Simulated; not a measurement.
### A ladder of settings on glassy 69GeO2-31ZnO (mol %) (78 atoms)

The cell holds 78 atoms: 20 Ge, 9 Zn and 49 O. Cell: a = 10.468 Å, b = 10.468 Å, c = 10.468 Å, α = 90.0°, β = 90.0°, γ = 90.0°. 78 atoms (20 Ge, 9 Zn, 49 O) placed at random at 3.98 g/cm^3, melted at 4000 K for 10 ps at fixed volume with the Morse and Coulomb pair potential with partial charges (Pedone, Malavasi, Menziani, Cormack and Segre, J. Phys. Chem. B 110, 11780 (2006)). Quenched from 4000 K to 300 K at 20 K/ps and fixed volume, held 10 ps at zero pressure.

| Quantity | Value |
| --- | --- |
| method | Kohn-Sham DFT, PBE, PAW (set soft_2), plane waves (and 4 further levels or steps) |
| program | unnamed code |
| settings of one run | cutoff 420 eV, 1×1×1 k-mesh, fixed occupations |
| cost | 10 runs, 9.8 min in all on 4 threads of Arm Neoverse V2, shared host (the runs of this entry) |
| notes | One k-point samples the zone, so gaps and level spacings can miss the band edges. At 78 atoms the run with support functions medium takes roughly 11 times the time of plane waves (whose run also made extra analyses, so the like-for-like ratio is larger), in 17 SCF cycles against 10. Between filled and empty levels lie 1.41 eV (at Γ alone); a semilocal functional tends to put such gaps too low. In a disordered cell it changes from sample to sample, and tail or defect levels can set it. The pressure of 6.9 GPa is that of one thermal frame, in which the classical model’s bond lengths enter as well as the volume, without the kinetic term. Only the Γ point is sampled in the main run, in a cell whose shortest periodic width is 10 Å. |
| free energy per atom | -1840.5108 eV/atom |
| pressure | 6.927 GPa |
| r.m.s. force component | 1.139 eV/Å |
| spacing of highest filled and lowest empty level | 1.406 eV |
| wall time of the 9 DFT runs | 9.8 min |

Tightening the reference moves its forces by 0.16 % with a cutoff of 600 eV and 1.3 % with the k-mesh 2×2×2, so it isn't converged in k-sampling. Of the other numerical variants, support functions medium (0.43 %) stays within 1 % of the reference; cutoff 200 eV (36 %) lies over 1 %. Accuracy low had no effect here: forces stay within 0.002 meV/Å and the energy within 0.002 meV/atom.

[Hosts, paths, dates, database ids (printed as entryN), source tags and the programs' standing remarks are cut or masked in the printed files.]
